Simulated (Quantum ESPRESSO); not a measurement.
Consider Ag2O3 (Pn-3m).

```cif
data_structure
_symmetry_space_group_name_H-M 'P 1'
_symmetry_Int_Tables_number 1
_cell_length_a 4.9040
_cell_length_b 4.9040
_cell_length_c 4.9040
_cell_angle_alpha 90.000
_cell_angle_beta 90.000
_cell_angle_gamma 90.000
_cell_volume 117.94
loop_
_atom_site_label
_atom_site_type_symbol
_atom_site_fract_x
_atom_site_fract_y
_atom_site_fract_z
_atom_site_occupancy
Ag1 Ag 0.75000 0.25000 0.75000 1
Ag2 Ag 0.75000 0.75000 0.25000 1
Ag3 Ag 0.25000 0.75000 0.75000 1
Ag4 Ag 0.25000 0.25000 0.25000 1
O5 O 0.00000 0.00000 0.50000 1
O6 O 0.00000 0.50000 0.50000 1
O7 O 0.50000 0.50000 0.00000 1
O8 O 0.00000 0.50000 0.00000 1
O9 O 0.50000 0.00000 0.50000 1
O10 O 0.50000 0.00000 0.00000 1
```

Absorber: atom 5, with 4 Ag at 2.12 Å (tetrahedral, site symmetry -42m). Method: Quantum ESPRESSO XSpectra, PBE, excited-electron core hole (neutral cell), 10-atom cell with 4.9 Å between holes, 6×6×6 k points, dipole transitions, Lorentzian half width 0.3 eV up to 4 eV, rising linearly to 2.5 eV at 25 eV.

Question: What does the O K edge look like?

Main maxima up to 24 eV above the zero (height): 0.1 eV (3.22), 4.8 eV (1.04), 8.4 eV (1.65) and 15.8 eV (1.31). A K edge sees empty p states on the absorber. The total-energy difference is 536.63 eV. One term is added: -8.91 eV, since the hole is spin-paired here and a spin-polarised one costs that much less in the free atom (computed apart). The photon energy is then 527.72 eV. The functional leaves an error of a few eV in such absolute values.

The O K spectrum (energy from the energy zero of the input (xe0, at the border of filled and empty states); intensity scaled to a mean of 1 over the first 20 eV; the points at xe0, where the cut of filled states can leave a spike, are interpolated):

```
E (eV)  intensity
  -2.0       0.08
  -1.5       0.13
  -1.0       0.24
  -0.5       0.61
   0.0       2.48
   0.5       2.06
   1.0       0.54
   1.5       0.24
   2.0       0.16
   2.5       0.14
   3.0       0.19
   3.5       0.32
   4.0       0.60
   4.5       0.93
   5.0       0.99
   5.5       0.64
   6.0       0.50
   6.5       0.62
   7.0       0.97
   7.5       1.32
   8.0       1.57
   8.5       1.64
   9.0       1.46
   9.5       1.21
  10.0       1.01
  10.5       0.92
  11.0       0.90
  11.5       0.93
  12.0       0.97
  12.5       1.03
  13.0       1.10
  13.5       1.16
  14.0       1.19
  14.5       1.23
  15.0       1.27
  15.5       1.30
  16.0       1.30
  16.5       1.26
  17.0       1.18
  17.5       1.09
  18.0       1.02
  18.5       0.97
  19.0       0.94
  19.5       0.92
  20.0       0.90
  20.5       0.88
  21.0       0.87
  21.5       0.88
  22.0       0.91
  22.5       0.95
  23.0       1.00
  23.5       1.04
  24.0       1.06
  24.5       1.07
  25.0       1.06
  25.5       1.04
  26.0       1.01
  26.5       0.97
  27.0       0.93
  27.5       0.88
  28.0       0.82
  28.5       0.78
  29.0       0.74
  29.5       0.70
  30.0       0.67
  30.5       0.65
  31.0       0.64
  31.5       0.63
  32.0       0.63
```

The unit cell's mesh shows no gap over 0.35 eV. That is right for a metallic compound; for a small-gap or correlated insulator it would be the fault of the functional or of the assumed magnetic order, and the hole would be screened too well. The holes are only 4.9 Å apart, so the shape is probably not converged with cell size; no larger cell was run here. The structure is a published determination, not relaxed.

Measured cost of the runs behind these results (PBE, Ag2O3, 10 atoms, cutoff 50 Ry), on shared hosts:

| program | run | k-mesh | core hole | hardware | wall time |
| --- | --- | --- | --- | --- | --- |
| Quantum ESPRESSO's pw.x | SCF | 6×6×6 | – | 4 MPI ranks of Arm Neoverse N1 | 2.5 min |
| Quantum ESPRESSO's pw.x | SCF | 5×5×5 | XCH | 4 MPI ranks of Arm Neoverse N1 | 91 s |
| Quantum ESPRESSO's xspectra.x | a stored spectrum broadened anew | 6×6×6 | XCH | 1 thread of Arm Neoverse N1 | 7.7 s |

Each time is that of one step. Some steps read the files of earlier runs, which need not all be listed here.

[Banner, clock and machine lines of the logs are left out without a mark of their own.]

[Logs are printed without paths, hosts, clocks, repeated set-up lines and the standing remarks that a program may print on its own settings, such as how far it seeks lower states.]

[Hosts, paths, dates, database ids (printed as entryN), source tags and the programs' standing remarks are cut or masked in the printed files.]

[Lists of maxima count a maximum above −3 eV only where it reaches 4 % of the highest in the window and stands out from its surroundings by 2 % of it (1.5 % where it reaches 55 %); shoulders and weaker maxima are passed over, and of the rest the first, up to two pre-edge ones and the few strongest are named.]

[This study's Quantum ESPRESSO runs used version 7.5.]
